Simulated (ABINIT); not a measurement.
Mg2Si (Fm-3m), treated twice.

It takes space group Fm-3m (No. 225, cubic). Conventional cell: a = 6.350 Å, b = 6.350 Å, c = 6.350 Å, α = 90.00°, β = 90.00°, γ = 90.00°. Nearest to Mg lie 4 Si at 2.75 Å. Nearest to Si lie 8 Mg at 2.75 Å. Farther neighbours are not listed.

```xyz
3
Lattice="0.0000 3.1750 3.1750 3.1750 0.0000 3.1750 3.1750 3.1750 0.0000" Properties=species:S:1:pos:R:3 pbc="T T T"
Mg    1.5875    1.5875    1.5875
Mg    4.7625    4.7625    4.7625
Si    0.0000    0.0000    0.0000
```

The cell and positions come from the Crystallography Open Database and are kept as given unless a step says otherwise.

The first (ABINIT, G0W0 on LDA, norm-conserving files, 4×4×4 mesh, 320 bands, screening to 244.9 eV, Godby-Needs plasmon pole) moved the gap on the mesh from 0.16 eV to 0.72 eV.

Q: What gap does the second give (ABINIT, evGW0 on LDA, norm-conserving files, 4×4×4 mesh, 320 bands, screening to 244.9 eV, Godby-Needs plasmon pole, carried to self-consistency)?

0.80 eV, that is +0.08 eV from the first. Updating the levels in G widens the gap a little.

The 4×4×4 mesh is coarse for this cell, which bears on the long-range parts of exchange and screening.

The RPA ε∞ on this mesh reaches over 25; with a narrow direct gap a coarse mesh can overstate it, and the correction is then too small.

Measured cost of this study's runs, whether or not they are used above (ABINIT, LDA, Mg2Si, 3 atoms, cutoff 38 Ha), all on 4 MPI ranks of Arm Neoverse V1, shared host:

| run | k-mesh | bands | screening cutoff | frequencies | runs | wall time |
| --- | --- | --- | --- | --- | --- | --- |
| SCF | 6×6×6 | – | – | – | 1 | 11 s |
| states at fixed density | 4×4×4 | 328 | – | – | 1 | 2.4 min |
| screening | 4×4×4 | 320 | 9 Ha | plasmon pole | 1 | 4 min |
| G0W0 self-energy | 4×4×4 | 320 | 9 Ha | plasmon pole | 1 | 3.2 min |
| evGW0 self-energy, one cycle | 4×4×4 | 320 | 9 Ha | plasmon pole | 4 | 22 min each |

Each time is that of one step. Some steps read the files of earlier runs, which need not all be listed here.

[Paths, hosts, dates, memory and timing lines, banners, echoed tables and standing remarks are left out of the program output.]

[Logs are printed without paths, hosts, clocks, repeated set-up lines and the standing remarks that a program may print on its own settings, such as how far it seeks lower states.]

[Runs of the session that timed out or met a known fault of the program may be left out.]

[Hosts, paths, dates, database ids (printed as entryN), source tags and the programs' standing remarks are cut or masked in the printed files.]

[G0W0 gaps are taken among the corrected bands and points alone; a level outside them can change the order at an edge.]

[Where the unnamed code stands beside ABINIT at settings called matched, ABINIT's density can come from a denser mesh and the files from another edition; pairs whose starting gaps differed by over 0.03 eV were left out, so agreement reads better than it is.]
